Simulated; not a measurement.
# AlAs (F-43m): modes against uniaxial strain along [110], part 2 of 3

Wanted: the shifts of the zone-centre modes of AlAs (F-43m) with strain.

DFT LDA, scalar-relativistic, plane waves, PAW; PAW set soft_1.

So far. Step 3 (Tight relaxation): The forces vanish by symmetry and the pressure is 0.004 GPa, within the tolerances set. The cell now holds 22.29 Å³/atom.

## (4) Zone-centre response at rest

The modes at rest are the reference of the series, and the response to a field gives the dielectric tensor and the Born charges.

input.yaml

```yaml
crystal:
  lattice:
    - [0.0, 2.8144367126, 2.8144367126]
    - [2.8144367126, 0.0, 2.8144367126]
    - [2.8144367126, 2.8144367126, 0.0]
  atoms:
    - { symbol: Al, position: [0.0, 0.0, 0.0] }
    - { symbol: As, position: [0.75, 0.75, 0.75] }
kpoints:
  mp_grid: { grid: [12, 12, 12] }
hamiltonian:
  xc: lda
  pseudopotentials: { kind: paw, paw: { folder: soft_1 }, xc_functional: pbe }
scf:
  occupations: { method: fixed }
output:
  eigenvalues: true
phonons:
  method: dfpt
  dielectric: true
  rigid_motions: translations
```

Run with:

```
$ dft run input.yaml --threads 4 --pin off --max-ram 10240MiB --backend cpu --events-out ev --progress --plain --runs-dir out
```

Numbers of over 12 decimals in the logs are rounded to 6 here.

The program printed:

```text
[...]
Crystal: 2 atoms, lattice volume = 44.587 Å³
Basis set: ecut = 420 eV, 893 PW (Γ), exchange–correlation on 54×54×54 points (8 copies of the dense FFT grid, shifted against one another)
Bands: 13, of which v1, the nominal top of the filled ones, is band 9 counted from 1 (8 counted from 0)
Symmetry: 24 space group operations
k-points: 280 of 1728 (irreducible under 4 space group operations, time reversal used)
[...]
SCF iter   1: F=—  HF=-5287.760356 eV  |F-HF|=—  |Δ(HF+E_count)|=         —  Δρ=3.80e-2  dr2=7.68e-1  ethr=3.10e-3  ⟨swp⟩=4.6  Hψ=18741  notcnv=0  defer=493
[...]
SCF iter   8: F=-5287.495888 eV  HF=-5287.495888 eV  |F-HF|=9.09e-13  |Δ(HF+E_count)|=  3.82e-11  Δρ=1.13e-7  dr2=4.37e-12  ethr=1.00e-12  ⟨swp⟩=7.3  Hψ=21152  notcnv=0
SCF 1 converged in 8 iterations: F = -5287.495888 eV  dr2 = 4.37e-12
[...]
NSCF: frozen V_eff on 1 k-points
DFPT response loops at Γ: preconditioner auto → none (the input reference at scf.mixing.eps_inf says where Resta's filter doesn't serve); β = 0.50; Broyden in place of MSR1
── the response to a field inside a basis, on 12×12×12 k-points: an SCF that follows is theirs, and a resumed run solves both again ──
Bands: 10, of which v1, the nominal top of the filled ones, is band 9 counted from 1 (8 counted from 0)
k-points: 182 of 1728 (irreducible under 6 space group operations, time reversal used)
[...]
Eigensolver: Dense (182 Hₖ)
SCF iter   1: F=—  HF=-5287.494717 eV  |F-HF|=—  |Δ(HF+E_count)|=         —  Δρ=6.94e-5  dr2=8.05e-7  ethr=1.00e-1
[...]
SCF iter   3: F=-5287.494717 eV  HF=-5287.494717 eV  |F-HF|=3.27e-8  |Δ(HF+E_count)|=   4.75e-8  Δρ=8.22e-6  dr2=2.39e-8  ethr=1.57e-9
SCF 1 converged in 3 iterations: F = -5287.494717 eV  dr2 = 2.39e-8
[...]
WARN: field response: ε∞ stands inside a basis, on 12×12×12 points; the force constants stand on the 12×12×12 k-mesh, whose period is 13.70 times the interband length at k = (0.0000, 0.0000, 0.0000), direct gap 1.984 eV, under 14: take them and everything formed from them as unconverged, and compare with a denser kpoints.mp_grid
SCF converged after 8 iterations
Free energy (F): -5287.495888 eV
[...]
Internal energy: -5287.495888 eV  (E = F + TS)
E sigma→0 (E₀):  -5287.495888 eV
Fermi energy:    6.043987 eV
[...]
--- Band table (eV; the first three rows and the last of 280) ---
  k-point 0: bands = [... 5 lower, -5.9591, 6.0440, 6.0440, 6.0440, 8.0283, 10.3417, 10.3417, 10.3417]
  k-point 1: bands = [... 5 lower, -5.8896, 5.2413, 5.9668, 5.9668, 8.5724, 10.4488, 10.4804, 10.4804]
  k-point 2: bands = [... 5 lower, -5.6872, 3.9069, 5.7786, 5.7786, 8.8268, 10.7800, 10.7800, 11.2211]
  k-point 279: bands = [... 5 lower, -3.9289, 0.9115, 2.7916, 3.1605, 10.3060, 11.7052, 11.7311, 12.0527]
--- Phonons (Γ-DFPT): 2 representative perturbations + reference, on 280 of 1728 k-points (Σ response iterations 6) ---
  k mesh reduced under 4 symmetry operations, with k and −k counted as one. Each operation leaves every solved perturbation unchanged. A smaller set is not considered because the run solves the response to a homogeneous field
  ASR residual: 4.966e-5 → 0.000e0 eV/Å²; symmetrization residual: 7.841e-7 eV/Å²
  ASR residual per site (eV/Å²): 3.87e-5 4.97e-5
  Γ frequencies (cm⁻¹): 0.00 0.00 0.00 358.35 358.35 358.35
  ε∞ (high-frequency dielectric tensor):
        9.438332    -0.000000    -0.000000
       -0.000000     9.438332     0.000000
       -0.000000     0.000000     9.438332
  ε⁰ (static dielectric tensor: ions relaxed, cell fixed):
       11.437281    -0.000000    -0.000000
       -0.000000    11.437281     0.000000
       -0.000000     0.000000    11.437281
  ε⁰ − ε∞ (ionic part):
        1.998950    -0.000000     0.000000
       -0.000000     1.998950     0.000000
        0.000000     0.000000     1.998950
  softest optical mode at Γ: 358.35 cm⁻¹; the repairs (sum rule, projections) moved no ω² at Γ by more than (0.66 cm⁻¹)²
  Born effective charges Z* (e; rows j = field, columns β = displacement):
    site 0:
         2.14807   -0.00000    0.00000
        -0.00000    2.14807   -0.00000
        -0.00000   -0.00000    2.14807
    site 1:
        -2.14807    0.00000   -0.00000
         0.00000   -2.14807    0.00000
         0.00000    0.00000   -2.14807
  Z* charge neutrality: 3.174e-5 e pre-enforcement
  solved inside a basis spanned on kpoints, on 12×12×12 k-points, its susceptibility summed on 16×16×16: ε∞ is read to err by 2.7e-2, Z* by 1.6e-2 e (field_mesh: kpoints solves on kpoints); Z* is corrected for what the basis lacks
  optical modes at Γ without the LO–TO term, one row a degenerate level:
      ω (cm⁻¹)  modes    IR ((D/Å)²/amu)
        358.35      3            16.0988
  optical modes at Γ + LO–TO along q̂ = [1.0000, 0.0000, 0.0000]:
      ω (cm⁻¹)  modes    IR ((D/Å)²/amu)
        358.35      2            10.7326
        394.48      1             5.3663
  optical modes at Γ + LO–TO along q̂ = [0.0000, 1.0000, 0.0000]:
      ω (cm⁻¹)  modes    IR ((D/Å)²/amu)
        358.35      2            10.7326
        394.48      1             5.3663
  optical modes at Γ + LO–TO along q̂ = [0.0000, 0.0000, 1.0000]:
      ω (cm⁻¹)  modes    IR ((D/Å)²/amu)
        358.35      2            10.7326
        394.48      1             5.3663
```

It took 29 s on 4 threads of Arm Neoverse V2, shared host; peak memory 0.81 GiB; 1.8 min of CPU time.

Numbers from this step:

```
sum-rule residual before enforcement                    : 4.97e-5 eV/Å²
miss of the charge sum rule                             : 3.17e-5 e
estimated error of the dielectric tensor                : 0.02671
estimated error of the Born charges                     : 0.01559 e
point group                                             : -43m
highest optical mode at the zone centre (no LO-TO term) : 358.4 cm⁻¹
lowest optical zone-centre mode                         : 358.4 cm⁻¹
mean high-frequency dielectric constant                 : 9.438
largest Born charge (third of the trace)                : 2.148 e
mean static dielectric constant                         : 11.44
top of the zone-centre spectrum with the field          : 394.5 cm⁻¹
```

Without the LO-TO term. Patterns of degenerate modes are one choice out of their space. The modes at Γ (shares of kinetic energy by element, %):

| mode | frequency (cm⁻¹) | symmetry | Al % | As % |
| --- | --- | --- | --- | --- |
| 1 | 0.0 | acoustic | 26 | 74 |
| 2 | 0.0 | acoustic | 26 | 74 |
| 3 | 0.0 | acoustic | 26 | 74 |
| 4 | 358.4 | T2 | 74 | 26 |
| 5 | 358.4 | T2 | 74 | 26 |
| 6 | 358.4 | T2 | 74 | 26 |

Displacements in mode 5 (358.4 cm⁻¹), the largest set to 1:
```
Al1  0.00  1.00 -0.04
As2  0.00 -0.36  0.02
```

Optical modes at the zone centre, without and with the macroscopic field of the longitudinal modes; each column is sorted by frequency, so a row need not hold one and the same mode. Modes with and without the field, by row:

| rank among optical modes | no field (cm⁻¹) | q along (1, 0, 0) (cm⁻¹) |
| --- | --- | --- |
| 1 | 358.4 | 358.4 |
| 2 | 358.4 | 358.4 |
| 3 | 358.4 | 394.5 |

Born charge (rows field, columns displacement) (e), principal values of the symmetric part by kind of site:

| atom | atoms with these values | low | middle | high | mean |
| --- | --- | --- | --- | --- | --- |
| Al1 | 1 | 2.15 | 2.15 | 2.15 | 2.15 |
| As2 | 1 | -2.15 | -2.15 | -2.15 | -2.15 |

In full for Al1:

```
2.15 0.00 0.00
0.00 2.15 0.00
0.00 0.00 2.15
```

High-frequency dielectric tensor:

```
9.44 0.00 0.00
0.00 9.44 0.00
0.00 0.00 9.44
```

Static dielectric tensor (ions relaxed, fixed cell):

```
11.44  0.00  0.00
 0.00 11.44  0.00
 0.00  0.00 11.44
```

Transverse modes. Lines of the infrared spectrum (strongest = 100):

| position (cm⁻¹) | label | relative intensity |
| --- | --- | --- |
| 358 | T2 | 100 |

Before it was imposed, the acoustic sum rule was missed by 5.0e-5 eV/Å² and the charge sum rule by 3.2e-5 e. Small misses are needed for a sound result but don't prove that mesh and cutoff are converged. The lowest optical mode is real, 358 cm⁻¹.

The log warns of the k mesh: “the force constants stand on the 12×12×12 k-mesh, whose period is 13.70 times the interband length at k = (0.0000, 0.0000, 0.0000), direct gap 1.984 eV, under 14: take them and everything formed from them as unconverged”. So the frequencies of this run count as unconverged too.

## (5) Relaxation of a member: uniaxial strain of +4 % along [110]

The cell takes a uniaxial strain of +4 % along [110]. The strained length and the angles are held, while the rest of the cell and the atoms relax.

input.yaml

```yaml
crystal:
  lattice:
    - [0.0568186226, 2.8701955585, 2.7710285432]
    - [2.8701955585, 0.0568186226, 2.7710285432]
    - [2.927014181, 2.927014181, -1.0e-10]
  atoms:
    - { symbol: Al, position: [-0.0022931043, -0.0022931043, 0.0022931043] }
    - { symbol: As, position: [0.7522931043, 0.7522931043, 0.7477068957] }
  conventional_axes: [[0, 0, 1], [1, -1, 0], [1, 1, -1]]
kpoints:
  mp_grid: { grid: [12, 12, 12] }
hamiltonian:
  xc: lda
  pseudopotentials: { kind: paw, paw: { folder: soft_1 }, xc_functional: pbe }
scf:
  occupations: { method: gaussian, width: 0.02 }
output:
  forces: true
  stress: true
  eigenvalues: true
relax:
  adjacent_minimum: "off"
  f_tol: 0.001
  max_steps: 60
  cell: { stress_tol: 0.01, fix: [a, angles] }
```

The program printed:

```text
[...]
Crystal: 2 atoms, lattice volume = 45.638 Å³
Basis set: ecut = 420 eV, 897 PW (Γ)
Bands: 13, of which v1, the nominal top of the filled ones, is band 9 counted from 1 (8 counted from 0)
Symmetry: 4 space group operations
[...]
k-points: 280 of 1728 (time reversal used)
[...]
--- Relaxed structure (3 steps of the walk, 3 accepted, 1 SCFs on fresh bases) ---
[...]
cell:  # Å, volume = 45.3853 Å³
    - [0.056862, 2.870152, 2.755785]
    - [2.870152, 0.056862, 2.755785]
    - [2.927014181, 2.927014181, -1.0281451165112651e-10]
  atoms:
    - { symbol: Al, position: [-0.00304403, -0.00304403, 0.00304403] }
    - { symbol: As, position: [0.753044, 0.753044, 0.746956] }
[key lines of the parts left out:]
SCF converged after 5 iterations
Free energy (F): -5287.473227 eV
Fermi energy:    6.483206 eV
P = ⅓ Tr σ = -1.3360 GPa (-13.360 kbar)
```

It took 15 s on 4 threads; peak memory 0.52 GiB; 57 s of CPU time.

The steps of the relaxation:

| step | energy less that of the first step (eV) | largest force component (eV/Å) | pressure (GPa) | volume (Å³) |
| --- | --- | --- | --- | --- |
| 1 | 0.0000 | 0.0654 | -1.68 | 45.64 |
| 2 | -0.0007 | 0.0104 | -1.36 | 45.41 |
| 3 | -0.0007 | 0.0001 | -1.34 | 45.39 |
| 4* | -0.0007 | 0.0001 | -1.34 | 45.39 |

Relaxation steps marked * repeat the geometry before them on a plane-wave basis chosen anew for their cell, so energy and pressure can jump there.

The run keeps the 4 symmetry operations that it works with, so distortions that break them were not tested.

| conventional cell, symmetrised | before | after | change |
| --- | --- | --- | --- |
| a (Å) | 3.979 | 3.979 | -0.0 % |
| b (Å) | 4.139 | 4.139 | -0.0 % |
| c (Å) | 5.542 | 5.512 | -0.6 % |
| volume (Å³/atom) | 22.82 | 22.69 | -0.6 % |

The relaxed structure:

```cif
data_structure
_symmetry_space_group_name_H-M 'P 1'
_symmetry_Int_Tables_number 1
_cell_length_a 3.9794
_cell_length_b 3.9794
_cell_length_c 4.1394
_cell_angle_alpha 58.660
_cell_angle_beta 58.660
_cell_angle_gamma 59.987
_cell_volume 45.39
loop_
_atom_site_label
_atom_site_type_symbol
_atom_site_fract_x
_atom_site_fract_y
_atom_site_fract_z
_atom_site_occupancy
Al1 Al 0.99696 0.99696 0.00304 1
As2 As 0.75304 0.75304 0.74696 1
```

Numbers from this step:

```yaml
pressure: -1.336 GPa
gap_on_the_k_mesh: 1.028 eV
volume_per_atom: 22.69 Å³
```

The largest force component left is 0.13 meV/Å.

## (6) Modes of this member: uniaxial strain of +4 % along [110]

The zone-centre modes follow for uniaxial strain of +4 % along [110].

input.yaml, the sections that differ from step 5:

```yaml
crystal:
  lattice:
    - [0.0568617373, 2.8701524438, 2.7557854956]
    - [2.8701524438, 0.0568617373, 2.7557854956]
    - [2.927014181, 2.927014181, -1.0e-10]
  atoms:
    - { symbol: Al, position: [-0.0030440273, -0.0030440273, 0.0030440273] }
    - { symbol: As, position: [0.7530440273, 0.7530440273, 0.7469559727] }
scf:
  occupations: { method: fixed }
output:
  eigenvalues: true
phonons:
  method: dfpt
# kpoints, hamiltonian: as in step 5
# relax: removed
```

The program printed:

```text
zone centre: on kpoints.mp_grid the ground state, and the responses unless they are solved on pairs of k-points, stand on 476 of the mesh's 1728 k-points, reduced under 2 symmetry operations, with k and −k counted as one. Each operation leaves every solved displacement unchanged or reverses it
[...]
Crystal: 2 atoms, lattice volume = 45.385 Å³
Basis set: ecut = 420 eV, 897 PW (Γ), exchange–correlation on 60×60×60 points (8 copies of the dense FFT grid, shifted against one another)
Bands: 13, of which v1, the nominal top of the filled ones, is band 9 counted from 1 (8 counted from 0)
Symmetry: 4 space group operations
k-points: 476 of 1728 (irreducible under 2 space group operations, time reversal used)
[...]
SCF iter   1: F=—  HF=-5287.731762 eV  |F-HF|=—  |Δ(HF+E_count)|=         —  Δρ=3.72e-2  dr2=7.60e-1  ethr=3.10e-3  ⟨swp⟩=4.6  Hψ=31938  notcnv=0  defer=856
[...]
SCF iter   8: F=-5287.473228 eV  HF=-5287.473228 eV  |F-HF|=1.82e-12  |Δ(HF+E_count)|=  1.76e-10  Δρ=1.15e-7  dr2=2.61e-12  ethr=1.00e-12  ⟨swp⟩=7.4  Hψ=36608  notcnv=0
SCF 1 converged in 8 iterations: F = -5287.473228 eV  dr2 = 2.61e-12
[...]
SCF converged after 8 iterations
Free energy (F): -5287.473228 eV
[...]
Internal energy: -5287.473228 eV  (E = F + TS)
E sigma→0 (E₀):  -5287.473228 eV
Fermi energy:    5.969200 eV
[...]
--- Band table (eV; the first three rows and the last of 476) ---
  k-point 0: bands = [... 5 lower, -6.0451, 5.6589, 5.9508, 5.9692, 7.6434, 9.9457, 10.1389, 10.3716]
  k-point 1: bands = [... 5 lower, -5.9793, 4.9312, 5.8236, 5.8677, 8.2526, 10.0586, 10.2443, 10.4934]
  k-point 2: bands = [... 5 lower, -5.7881, 3.6268, 5.6640, 5.6694, 8.6351, 10.3678, 10.7318, 10.9437]
  k-point 475: bands = [... 5 lower, -4.0278, 0.6015, 3.3050, 3.7459, 6.9972, 7.9190, 15.9108, 16.0886]
[...]
ASR residual: 3.272e-5 → 0.000e0 eV/Å²; symmetrization residual: 2.018e-6 eV/Å²
  ASR residual per site (eV/Å²): 3.27e-5 3.15e-5
  Γ frequencies (cm⁻¹): 0.00 0.00 0.00 344.44 347.61 356.92
  non-analytic LO–TO correction: not included (Born effective charges unavailable; polar crystals: no LO–TO splitting at Γ)
```

The job ended after 28 s (4 threads; peak memory 1 GiB; 1.8 min of CPU time).

Numbers from this step:

```
sum-rule residual before enforcement                    : 3.27e-5 eV/Å²
point group                                             : mm2
highest optical mode at the zone centre (no LO-TO term) : 356.9 cm⁻¹
lowest optical zone-centre mode                         : 344.4 cm⁻¹
```

Without the LO-TO term. Patterns of degenerate modes are one choice out of their space. The modes at Γ (shares of kinetic energy by element, %):

| mode | frequency (cm⁻¹) | symmetry | Al % | As % |
| --- | --- | --- | --- | --- |
| 1 | 0.0 | acoustic | 26 | 74 |
| 2 | 0.0 | acoustic | 26 | 74 |
| 3 | 0.0 | acoustic | 26 | 74 |
| 4 | 344.4 | B2 | 74 | 26 |
| 5 | 347.6 | A1 | 74 | 26 |
| 6 | 356.9 | B1 | 74 | 26 |

Without the LO-TO term the lowest optical mode is real, 344 cm⁻¹, and the highest lies at 356.9 cm⁻¹.

## (7) A member of the series: uniaxial strain of -4 % along [110]

The cell takes a uniaxial strain of -4 % along [110]. The strained length and the angles are held, while the rest of the cell and the atoms relax.

input.yaml

```yaml
crystal:
  lattice:
    - [-0.0573985043, 2.7592577484, 2.8548801477]
    - [2.7592577484, -0.0573985043, 2.8548801477]
    - [2.7018592442, 2.7018592442, 0.0]
  atoms:
    - { symbol: Al, position: [0.0023723255, 0.0023723255, -0.0023723255] }
    - { symbol: As, position: [0.7476276745, 0.7476276745, 0.7523723255] }
  conventional_axes: [[0, 0, 1], [1, -1, 0], [1, 1, -1]]
kpoints:
  mp_grid: { grid: [12, 12, 12] }
hamiltonian:
  xc: lda
  pseudopotentials: { kind: paw, paw: { folder: soft_1 }, xc_functional: pbe }
scf:
  occupations: { method: gaussian, width: 0.02 }
output:
  forces: true
  stress: true
  eigenvalues: true
relax:
  adjacent_minimum: "off"
  f_tol: 0.001
  max_steps: 60
  cell: { stress_tol: 0.01, fix: [a, angles] }
```

The program printed:

```text
[...]
Crystal: 2 atoms, lattice volume = 43.452 Å³
Basis set: ecut = 420 eV, 865 PW (Γ)
Bands: 13, of which v1, the nominal top of the filled ones, is band 9 counted from 1 (8 counted from 0)
Symmetry: 4 space group operations
[...]
k-points: 280 of 1728 (time reversal used)
[...]
--- Relaxed structure (3 steps of the walk, 3 accepted, 1 SCFs on fresh bases) ---
[...]
cell:  # Å, volume = 43.6617 Å³
    - [-0.057870, 2.759729, 2.867666]
    - [2.759729, -0.057870, 2.867666]
    - [2.7018592442, 2.7018592442, 4.731996388471262e-11]
  atoms:
    - { symbol: Al, position: [0.00318143, 0.00318143, -0.00318143] }
    - { symbol: As, position: [0.746819, 0.746819, 0.753181] }
[key lines of the parts left out:]
SCF converged after 6 iterations
Free energy (F): -5287.469624 eV
Fermi energy:    7.030885 eV
P = ⅓ Tr σ = 1.5988 GPa (15.988 kbar)
```

It took 14 s on 4 threads; peak memory 0.5 GiB; 56 s of CPU time.

The steps of the relaxation:

| step | energy less that of the first step (eV) | largest force component (eV/Å) | pressure (GPa) | volume (Å³) |
| --- | --- | --- | --- | --- |
| 1 | 0.0000 | 0.0973 | 2.04 | 43.45 |
| 2 | -0.0008 | 0.0270 | 1.65 | 43.64 |
| 3 | -0.0008 | 0.0002 | 1.60 | 43.66 |
| 4* | -0.0008 | 0.0002 | 1.60 | 43.66 |

Relaxation steps marked * repeat the geometry before them on a plane-wave basis chosen anew for their cell, so energy and pressure can jump there.

The run keeps the 4 symmetry operations that it works with, so distortions that break them were not tested.

| conventional cell, symmetrised | before | after | change |
| --- | --- | --- | --- |
| a (Å) | 3.821 | 3.821 | +0.0 % |
| b (Å) | 3.983 | 3.985 | +0.0 % |
| c (Å) | 5.710 | 5.735 | +0.4 % |
| volume (Å³/atom) | 21.73 | 21.83 | +0.5 % |

Final coordinates:

```
Al As
1.0
    -0.05787    2.75973    2.86767
     2.75973   -0.05787    2.86767
     2.70186    2.70186    0.00000
Al As
1 1
Direct
  0.00318 0.00318 0.99682
  0.74682 0.74682 0.75318
```

This step gave:

```yaml
pressure: 1.599 GPa
gap_on_the_k_mesh: 0.9403 eV
volume_per_atom: 21.83 Å³
```

The largest force component left is 0.20 meV/Å.

(Part 2 of 3 ends here.)

[Logs are printed without paths, hosts, clocks, repeated set-up lines and the standing remarks that a program may print on its own settings, such as how far it seeks lower states.]

[Hosts, paths, dates, database ids (printed as entryN), source tags and the programs' standing remarks are cut or masked in the printed files.]
